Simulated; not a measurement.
Computed results, one entry a study. Some values are withheld and marked by numbers in brackets.

### The (100) face of fcc Ir (8-atom slab): surface electronic structure

The cell holds 8 atoms: 8 Ir. Its edges and angles: a = 2.709 Å, b = 3.831 Å, c = 26.409 Å, α = 90.0°, β = 90.0°, γ = 135.0°. It derives from Ir. How the cell was made: stoichiometric; both faces alike.; then relaxed. Regions: L1, 1 atom (1 Ir); L2, 1 atom (1 Ir); L3, 1 atom (1 Ir); mid, 2 atoms (2 Ir); rest, 3 atoms (3 Ir). Vacuum lies along c.

```yaml
method: DFT, PBEsol, plane-wave PAW, default files, scalar-relativistic
program: unnamed code
settings_of_one_run: cutoff 420 eV, 20×20×1 k-mesh, Fermi-Dirac occupations, smearing width 0.05 eV, photon energies (21.2, 60, 400, 1486.7, 5950) eV, gaussian fwhm 0.6 eV, lorentzian fwhm at zero 0.2 eV, lorentzian slope 0.03 eV per eV, sample temperature 300 K, light unpolarised, analyser angle 90 deg from the beam (unpolarised) or the polarisation (linear), emission gaussian fwhm 0.3 eV, DOS method Gaussian, spectral half width 0.2 eV, supercell matrix ([1, 0, 0], [0, 1, 0], [0, 0, 1]), paw
cost: 2 runs, 77 s in all on 4 threads of Arm Neoverse V1, shared host (the runs of this entry)
notes: The program’s warnings: gradients without spin orbit and xc potential rough in thin density. Spin–orbit coupling is left out, which matters for the heavy atoms here.
work_function: [1]
ir_5d_centre_of_the_filled_part_above_minus_10_ev_from_the_plotted_curve_middle: -3.99 eV
ir_5d_centre_of_the_filled_part_above_minus_10_ev_from_the_plotted_curve_layer_1: -3.03 eV
ir_5d_centre_of_the_filled_part_above_minus_10_ev_from_the_plotted_curve_layer_3: -3.94 eV
```

**Question.** What are the withheld values?

[1] work function (Ir): 5.68 eV. The Fermi level of the (100) face of fcc Ir (8-atom slab) lies 5.68 eV below the vacuum.

[Logs are printed without paths, hosts, clocks, repeated set-up lines and the standing remarks that a program may print on its own settings, such as how far it seeks lower states.]

[Hosts, paths, dates, database ids (printed as entryN), source tags and the programs' standing remarks are cut or masked in the printed files.]

[Maps of the electrostatic potential energy from the program leave out the sawtooth potential of an applied field or a dipole correction, so their vacuum need not be flat; work functions include it.]
